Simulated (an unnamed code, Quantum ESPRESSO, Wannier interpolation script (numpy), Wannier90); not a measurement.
# TiAu: intrinsic Hall effects

Aim: the intrinsic anomalous Hall and Nernst conductivities of TiAu, and how far they are converged.

Program: the unnamed code. Level of theory: PBE, plane waves, spinors with spin–orbit coupling; Wannier interpolation. Results are calculated unless marked as measured.

This is a report of a sequence of runs, with most program output left out.

**1. Starting point**

It takes space group Pmma (No. 51, orthorhombic). Conventional cell: a = 4.615 Å, b = 2.955 Å, c = 4.948 Å, α = 90.00°, β = 90.00°, γ = 90.00°. Ti has 8 Au at 2.83 to 2.90 Å and 4 Ti at 2.91 to 2.96 Å nearest. Nearest to Au lie 8 Ti at 2.83 to 2.90 Å and 4 Au at 2.89 to 2.96 Å. Farther neighbours are not listed.

As a file:

```cif
data_structure
_symmetry_space_group_name_H-M 'Pmma'
_symmetry_Int_Tables_number 51
_cell_length_a 4.6151
_cell_length_b 2.9552
_cell_length_c 4.9475
_cell_angle_alpha 90.000
_cell_angle_beta 90.000
_cell_angle_gamma 90.000
_cell_volume 67.48
loop_
_atom_site_label
_atom_site_type_symbol
_atom_site_symmetry_multiplicity
_atom_site_Wyckoff_symbol
_atom_site_fract_x
_atom_site_fract_y
_atom_site_fract_z
_atom_site_occupancy
Ti1 Ti 2 e 0.25000 0.00000 0.82019 1
Au1 Au 2 f 0.25000 0.50000 0.32411 1
```

The cell is taken from the Materials Project. The cell comes from a database of computed structures and need not be a phase that has been made.

**2. Self-consistent run**

Anomalous and spin Hall currents need spin–orbit coupling here, so the states are spinors from the start. The run fixes the density and the energy scale for the windows of the Wannier step. With the coupling on, the direction of the moments lowers the symmetry and decides which components may be finite. A path through the zone is solved too, as a test for the model.

Starting order: parallel moments, majority spin along (0.00, 0.00, 1.00).

input.yaml reads:

```yaml
crystal:
  lattice:
    - [4.61507137, 0.0, 0.0]
    - [0.0, 2.9551944, 0.0]
    - [0.0, 0.0, 4.947513]
  atoms:
    - { symbol: Ti, position: [0.25, 0.0, 0.82019051], spin: 1.0, spin_axis: [0.0, 0.0, 1.0] }
    - { symbol: Ti, position: [0.75, 0.0, 0.17980949], spin: 1.0, spin_axis: [0.0, 0.0, 1.0] }
    - { symbol: Au, position: [0.25, 0.5, 0.32411048] }
    - { symbol: Au, position: [0.75, 0.5, 0.67588952] }
kpoints:
  mp_grid: { grid: [4, 6, 4] }
  band_path:
    path:
      - [0.0, 0.0, 0.0]
      - [0.5, 0.0, 0.0]
      - [0.5, 0.5, 0.0]
      - [0.0, 0.5, 0.0]
      - [0.0, 0.0, 0.0]
      - [0.0, 0.0, 0.5]
    npoints: 15
scf:
  occupations: { method: fermi_dirac, width: 0.05 }
  n_extra_bands: 44
  max_iter: 120
hamiltonian:
  xc: pbe
  pseudopotentials: { kind: nc_fr }
magnetization:
  noncollinear: true
  spin_orbit: true
basis:
  ecutwfc: 800.0
output:
  write_bands: true
  eigenvalues: true
checkpoint:
  write: ck
```

Run with:

```console
> dft run input.yaml --threads 4 --pin off --max-ram 9216MiB --backend cpu --events-out ev --progress --plain --runs-dir out
```

Elapsed: 2.5 min, on 4 threads of Arm Neoverse V1, shared host; peak memory 1.8 GiB; 9.9 min of CPU time.

Numbers from this step:

```
Fermi energy  : 17.74 eV
magnetization : 1.733 μB
```

Spin moment about the atom, smooth weight 0.5 Å wide by atom:

| atom | x (μB) | y (μB) | z (μB) | size |
| --- | --- | --- | --- | --- |
| Ti1 | 0.000 | 0.000 | 0.637 | 0.637 |
| Ti2 | 0.000 | 0.000 | 0.637 | 0.637 |
| Au3 | 0.000 | 0.000 | 0.027 | 0.027 |
| Au4 | 0.000 | 0.000 | 0.027 | 0.027 |

The run ends ferromagnetic, in the typed pattern.

The cutoff lies under the one recommended for these potentials, to save time; total energies need not be converged at it.

**3. Wannier functions**

Hall sums need up to millions of k-points, far too many to solve directly. Wannier functions carry the Hamiltonian from a coarse mesh to any point. States in the frozen window are kept exactly on the mesh, and the wide outer window gives the s and p orbitals states to project on.

Trial orbitals: Ti 4s, Ti 4p, Ti 3d, Au 6s, Au 6p and Au 5d (72 spinor functions). The windows are counted from the Fermi energy of the run before: outer to 37.8 eV above it, frozen to 2.0 eV.

input.yaml, the sections that differ from step 2:

```yaml
kpoints:
  mp_grid: { grid: [4, 6, 4] }
checkpoint:
  read: ck
  post_process_only: true
output:
  wannier:
    kmesh: [3, 4, 3]
    projections:
      - { species: Ti, l: s, shell: 4 }
      - { species: Ti, l: p, shell: 4 }
      - { species: Ti, l: d, shell: 3 }
      - { species: Au, l: s, shell: 6 }
      - { species: Au, l: p, shell: 6 }
      - { species: Au, l: d, shell: 5 }
    seedname: w
    disentanglement: { window: [8.76, 55.57], frozen_window: [8.76, 19.74] }
# crystal, scf, hamiltonian, magnetization, basis: as in step 2
```

It took 4.4 min on 4 threads; peak memory 2.5 GiB; 17 min of CPU time.

The run warns that some states missed the solver's threshold; the test on the path below shows whether that reached the model.

The run wrote the overlaps, projections and energies for the next step.

**4. Sums over the zone**

The Berry curvature peaks sharply where spin–orbit coupling splits states near the Fermi energy, so the sum is repeated on finer meshes, and a temperature smooths the occupation step.

A script picks the subspace from the projections, lowers the spread by a short descent, and takes spin and orbital operators from the orthonormalised projections. Pairs of states closer than 0.02 eV are damped in the spin and orbital sums (the key broadening serves the optics alone). Meshes are rounded to multiples of the Wannier mesh, and the results are averaged over the point group, which imposes its zeros and equalities. The tops of the windows are set anew from the energies on the Wannier mesh. The key l_leaves_out drops the listed p shells from the orbital operator. Vectors are given as (σ_yz, σ_zx, σ_xy). The axis is that of the majority spin, which the programs print as a positive magnetization (up less down electrons); the magnetic moment of electrons points against their spin, so papers that count along it give the other sign.

berry.in reads:

```
seed = w
model = projections
fermi_energy = 17.74412
temperature = 100
threads = 4
electrons = 30
moments = -0.000 -0.000 0.637  -0.000 0.000 0.637  0.000 -0.000 0.027  0.000 0.000 0.027
meshes = 9 12 9  18 24 18  27 36 27
reduce_mesh = true
outer_window = 8.76 55.17
frozen_window = 8.76 19.74
subspace_iterations = 15
spread_steps = 150
start = atomic
l_leaves_out = 3 4 9 10  # p shells of the metals
broadening = 0.1
plane = -0.5 -0.0 -0.5  1 0 0  0 0 1
plane_points = 61
node_window = 0.2
node_mesh = 10
tight_binding_limit = true
bands_file = bands.tsv
path = 0 0 0  0.5 0 0  0.5 0.5 0  0 0.5 0  0 0 0  0 0 0.5
check_window = 1.5
```

Run with:

```console
> python berry.py berry.in
```

Run time: 2.5 min. Hardware: 4 threads; peak memory 0.84 GiB.

Counting electrons on the dense mesh moves the Fermi energy by -27 meV from the typed one; the mesh and smearing of the self-consistent run and the miss of the model all enter. All sums of the script use the moved value.

The model follows the run's bands within 1.5 eV of the Fermi energy to 8.4 meV r.m.s. and 42 meV at worst, inside the 50 and 400 meV that were set as limits.

Wannier model against the run's bands. Electronic bands along the path, in eV, zero at the Fermi level of the self-consistent run; # counts the bands kept:

```csv
point,#22,#23,#24,#25,#26,#27,#28,#29
Γ,-0.50,-0.45,-0.35,-0.25,0.41,0.62,0.67,1.32
0.47 of the way,-0.64,-0.59,-0.30,-0.06,0.32,0.62,0.86,1.24
X,-0.19,-0.08,-0.08,0.16,0.17,0.53,0.55,0.85
0.47 of the way,-0.40,-0.03,-0.02,0.22,0.23,0.72,0.74,1.06
S,-1.20,-0.92,-0.91,-0.72,-0.71,-0.03,-0.02,1.08
0.47 of the way,-1.05,-0.97,-0.95,-0.40,-0.29,-0.11,0.77,0.93
Y,-1.02,-0.80,-0.74,-0.59,-0.17,0.09,0.61,0.86
0.53 of the way,-0.90,-0.47,-0.21,0.49,0.66,0.82,1.10,1.26
Γ,-0.50,-0.45,-0.35,-0.25,0.41,0.62,0.67,1.32
0.53 of the way,-0.67,-0.66,-0.52,-0.31,0.26,0.47,0.57,1.47
Z,-0.78,-0.74,-0.63,-0.36,0.18,0.33,0.47,0.80
```

The same for DFT:

```csv
point,#22,#23,#24,#25,#26,#27,#28,#29
Γ,-0.51,-0.45,-0.35,-0.25,0.40,0.62,0.67,1.32
X,-0.19,-0.06,-0.06,0.15,0.15,0.55,0.55,0.85
S,-1.21,-0.91,-0.91,-0.72,-0.72,-0.03,-0.03,1.09
Y,-1.02,-0.80,-0.74,-0.59,-0.17,0.09,0.61,0.86
Γ,-0.51,-0.45,-0.35,-0.25,0.40,0.62,0.67,1.32
Z,-0.77,-0.75,-0.62,-0.34,0.17,0.34,0.48,0.84
```

On the meshes from coarse to fine the Hall conductivity along the spin axis at 100 K reads 25, 41 and 42 S/cm. The last step changes it by about 1 %.

On the meshes from coarse to fine the spin Hall component z:xy at 100 K reads -19, -78 and 0 (hbar/e) S/cm. The value is small, and the last step changes it by about 78.

T = 100 K, mesh [27, 36, 27]. Table of anomalous Hall conductivity, xy by shift of the Fermi energy, zero at the neutral filling:

```csv
shift of the Fermi energy (eV),"anomalous Hall conductivity, xy (S/cm)"
-1.50,32.1
-1.35,-233
-1.20,1003
-1.05,507
-0.95,259
-0.80,-120
-0.65,-245
-0.50,-257
-0.35,-177
-0.20,-2.2
-0.05,1.1
0.00,41.9
0.05,49.9
0.20,-1442
0.35,-1056
0.50,28.9
0.65,581
0.80,477
0.95,623
1.05,174
1.20,703
1.35,-47.3
1.50,-281
```

T = 100 K, mesh [27, 36, 27]. Table of spin Hall conductivity, z:xy by shift of the Fermi energy, zero at the neutral filling:

| shift of the Fermi energy (eV) | spin Hall conductivity, z:xy ((hbar/e) S/cm) |
| --- | --- |
| -1.50 | 470 |
| -1.35 | 600 |
| -1.20 | 895 |
| -1.05 | 230 |
| -0.95 | 89.6 |
| -0.80 | 139 |
| -0.65 | 89.2 |
| -0.50 | -24.6 |
| -0.35 | -44.4 |
| -0.20 | -20 |
| -0.05 | -55.6 |
| 0.00 | 0.1 |
| 0.05 | 138 |
| 0.20 | 588 |
| 0.35 | 478 |
| 0.50 | 148 |
| 0.65 | 35.7 |
| 0.80 | 163 |
| 0.95 | 9.2 |
| 1.05 | -7.5 |
| 1.20 | 198 |
| 1.35 | 66.2 |
| 1.50 | -170 |

The orbital current is built from atom-centred L of d and f shells and p of p-block atoms; its size, and at times its sign, hang on that choice and on the model.

T = 100 K, mesh [27, 36, 27]. The orbital Hall conductivity, z:xy by shift of the Fermi energy, zero at the neutral filling:

```csv
shift of the Fermi energy (eV),"orbital Hall conductivity, z:xy ((hbar/e) S/cm)"
-1.50,1093
-1.40,1202
-1.35,1373
-1.25,1032
-1.20,952
-1.10,653
-1.00,695
-0.95,665
-0.85,852
-0.75,949
-0.70,942
-0.60,1297
-0.55,1269
-0.45,1286
-0.35,1775
-0.30,2000
-0.20,2189
-0.10,2343
-0.05,2379
0.00,2353
0.05,2268
0.10,2170
0.20,2112
0.30,2228
0.35,2282
0.45,2297
0.55,2355
0.60,2312
0.70,2616
0.75,2682
0.85,2683
0.95,2519
1.00,2503
1.10,2365
1.20,2271
1.25,2320
1.35,1941
1.40,1740
1.50,1632
```

Sign(Ω) log10(1 + |Ω|/Å²), Ω along z of the filled states over k along [1.0, 0.0, 0.0] and k along [0.0, 0.0, 1.0].

Ten even steps from '0' (-0.89) to '9' (0.58), each cell a mean:
```
555555554455554455554455555555
555555554455554455554455555555
555555553455555555554355555555
555555553555555555554355555555
555555554555555555554455555555
555666654555555555555455555555
666666655555555555555445555566
666666655555555655555555555666
777436655555555655555567534567
873014665555555655555568303777
975556865555555655555579746578
975555865555555665555579856579
887314565555555665555669400378
777547765555556665555566434677
666666755555556665555555555666
666666655555556655555555555666
556666664555555555555455555555
555566664555555555555455555555
555555653555555555555455555555
555555554455554455554355555555
555555554455554455554455555555
555555554455554455554455555555
```
Columns: k along [1.0, 0.0, 0.0] from -0.5 to 0.5; rows upwards: k along [0.0, 0.0, 1.0] from -0.5 to 0.5.

Touching points found near the Fermi energy:

```
     k1        k2       k3  lower band of the model  E - EF (eV)  Chern number (0: line or unresolved)
 0.0508    0.2679  -0.4899                       27        -0.09                                     0
 -0.025   -0.3873  -0.3835                       28        -0.19                                     0
-0.3991    0.4256   0.4129                       28       -0.103                                    -1
-0.4982   -0.2704   0.4526                       29       -0.065                                     0
-0.3046   -0.4013   0.0067                       31       -0.016                                     0
-0.0147    0.4181   0.4672                       29       -0.108                                     0
 0.4251    0.0359  -0.0014                       29        0.072                                     0
 0.2604   -0.0125    0.483                       32        0.162                                     0
-0.4319   -0.4537   0.2927                       32        0.198                                     0
-0.3134   -0.0074   0.1019                       30        0.024                                     0
 0.0183   -0.3228   0.4946                       27       -0.013                                     0
 0.3126   -0.0146   -0.102                       30        0.023                                     0
 0.1226   -0.4801  -0.4854                       31        0.178                                     0
 0.4153    0.4992  -0.2716                       32        0.102                                     0
-0.1696   -0.2553   0.4766                       28       -0.102                                     0
 0.3143  -3.00e-4   0.0991                       30        0.022                                     0
-0.3978   -0.4891  -0.4978                       29        0.004                                     0
 0.3172   -0.4904  -0.4994                       29       -0.082                                     0
-0.4159    0.0463   0.0322                       30        0.093                                    -1
-0.4007     0.428  -0.4149                       28       -0.091                                     1
 0.2451    -0.493   -0.496                       30        0.053                                     0
-0.3146  -3.00e-4  -0.0991                       30        0.023                                     0
 -0.241   -0.4176   -0.497                       27       -0.157                                     0
 0.3238    0.4154  -0.0047                       31       -0.105                                     0
-0.3154    0.4839   0.4996                       29       -0.074                                     0
 0.4141    0.4586   -0.256                       32        0.129                                     0
 0.2902   -0.3866  -0.0025                       31        0.081                                     0
 0.4325   -0.4737   0.3065                       32        0.168                                     0
  0.328   -0.4076  -0.4953                       29        0.018                                     0
 0.4026     0.018   0.0443                       30        0.114                                     0
-0.2449    0.4976   0.4949                       30        0.053                                     0
 0.3673    0.4828   0.3256                       31        0.175                                     1
-0.1282   -0.4711  -0.4782                       31        0.178                                     0
-0.4176    0.0309  -0.0339                       30        0.123                                     0
```

Lorentzian half width 0.1 eV; sound only where both levels lie in the frozen window. Interband conductivity against photon energy:

```
photon energy (eV)  Re xx (S/cm)  Re yy (S/cm)  Re zz (S/cm)  Re xy (S/cm)  Im xy (S/cm)
             0.000          2620          2291          2488          -136             0
             0.500          4786          4976          3727          -207          -232
             1.000          5336          5194          4373            36          -287
             1.500          4945          3902          4261            95           -85
             2.000          5097          3979          5007           101           -38
             2.500          5005          5562          5549           102           -17
             3.000          4453          5610          4089            64             9
             3.500          4028          4229          3445            30            22
             4.000          4663          5204          4201            67            25
             4.500          5946          6556          6117             9            98
             5.000          7824          6792          7655           -23           -26
             5.500          9015          6718          8034           116            18
             6.000          8001          6478          6962           -26           136
```

**5. Another try**

One choice of the model is changed to see whether the results hang on it: no averaging over the point group.

berry.in reads:

```
seed = w
model = projections
fermi_energy = 17.74412
temperature = 100
threads = 4
electrons = 30
moments = -0.000 -0.000 0.637  -0.000 0.000 0.637  0.000 -0.000 0.027  0.000 0.000 0.027
meshes = 9 12 9
outer_window = 8.76 55.17
frozen_window = 8.76 19.74
subspace_iterations = 15
spread_steps = 150
start = atomic
l_leaves_out = 3 4 9 10  # p shells of the metals
broadening = 0.1
symmetrise = false
reduce_mesh = false
bands_file = bands.tsv
path = 0 0 0  0.5 0 0  0.5 0.5 0  0 0.5 0  0 0 0  0 0 0.5
check_window = 1.5
```

Run with:

```console
> python berry.py berry.in
```

The job ended after 56 s (4 threads; peak memory 0.86 GiB; 75 s of CPU time).

Read from the output:

- gauge-invariant spread: 57.28 Å²
- miss along the path near the Fermi energy, r.m.s.: 0.008451 eV
- miss along the path near the Fermi energy, largest: 0.04226 eV
- total spread: 73.62 Å²

On the same mesh the Hall value goes from 24.8 to 14.6 S/cm, a change of 41 %, so this choice matters. The Nernst value goes from -0.16 to 0.094 A/(m K).

**6. A variant**

One choice of the model is changed to see whether the results hang on it: a long subspace iteration.

Edit berry.in of step 5 so:

```diff
@@ -7,6 +7,6 @@
 moments = -0.000 -0.000 0.637  -0.000 0.000 0.637  0.000 -0.000 0.027  0.000 0.000 0.027
-meshes = 9 12 9
+meshes = 9 12 9  18 24 18
+reduce_mesh = true
 outer_window = 8.76 55.17
 frozen_window = 8.76 19.74
-subspace_iterations = 15
 spread_steps = 150
@@ -15,4 +15,3 @@
 broadening = 0.1
-symmetrise = false
-reduce_mesh = false
+subspace_iterations = 120
 bands_file = bands.tsv
```

Run with:

```console
> python berry.py berry.in
```

It took 1.8 min on 4 threads; peak memory 0.83 GiB; 2.5 min of CPU time.

This step gave:

```
gauge-invariant spread                             : 57.16 Å²
miss along the path near the Fermi energy, r.m.s.  : 0.009082 eV
miss along the path near the Fermi energy, largest : 0.06413 eV
total spread                                       : 72.20 Å²
```

On the same mesh the Hall value goes from 41.4 to 196 S/cm, a change of 373 %, so this choice matters. The Nernst value goes from 1.0 to -1.2 A/(m K).

**7. What came out**

```json
{
 "state": "ferromagnetic",
 "anomalous Hall conductivity at 100 K (yz, zx, xy)": "0, 0, 42 S/cm",
 "anomalous Nernst conductivity at 100 K": "0, 0, -0.09 A/(m K), in doubt",
 "spin Hall conductivity z:xy (spin:current,field) at 100 K": "0 (hbar/e) S/cm",
 "Wannier functions": "72, miss along the path 8.4 meV r.m.s. near the Fermi energy"
}
```

At 100 K the intrinsic Hall conductivity along the spin axis is 42 S/cm (in doubt, see below). The spin Hall conductivity z:xy is 0 (hbar/e) S/cm (in doubt, see below). Within ±1.0 eV this spin Hall component is largest in size, about 590, with the Fermi energy shifted by 0.25 eV, and it changes sign in that range; away from zero shift the mesh wasn't checked. In doubt: the Hall value (on the coarsest mesh the averaging over the point group removed a part that isn't small against it; on a common mesh another Wannier model of this state gives 196 against 41.4 for one component), the Nernst value (not converged in the mesh) and the spin Hall value (not converged in the mesh; on the coarsest mesh the averaging over the point group removed a part that isn't small against it). A shift of the Fermi energy by ±0.1 eV moves the largest component between -360 and 49.9 S/cm, so doping, disorder or another functional can change it much. The curvature on the map reaches about 84 Å². The search found 4 touching points with a Chern number within 0.2 eV of the Fermi energy; their charges sum to +0. In the results only the spin Hall component with the spin along the moments is given; where spin–orbit splittings are small, it also hangs on the damping of close pairs (0.02 eV here). Only the intrinsic part is computed; wherever there are carriers, scattering adds side-jump and skew parts of either sign. The typed magnetic state was kept; it was not shown to be the lowest, and a real sample may order otherwise. The cell comes from a database of computed structures and need not be a phase that has been made.

[Logs and program files are shortened in this print: banners, set-up blocks, solver, clock and traceback lines can be left out without a mark of their own.]

[Logs are printed without paths, hosts, clocks, repeated set-up lines and the standing remarks that a program may print on its own settings, such as how far it seeks lower states.]

[Hosts, paths, dates, database ids (printed as entryN), source tags and the programs' standing remarks are cut or masked in the printed files.]

[Where a cell is said to come from a database of computed structures, the database is the Materials Project.]

[Lattice constants of own cells that a recipe calls measured were typed without a cited source.]

[This study's Quantum ESPRESSO runs used version 7.5.]
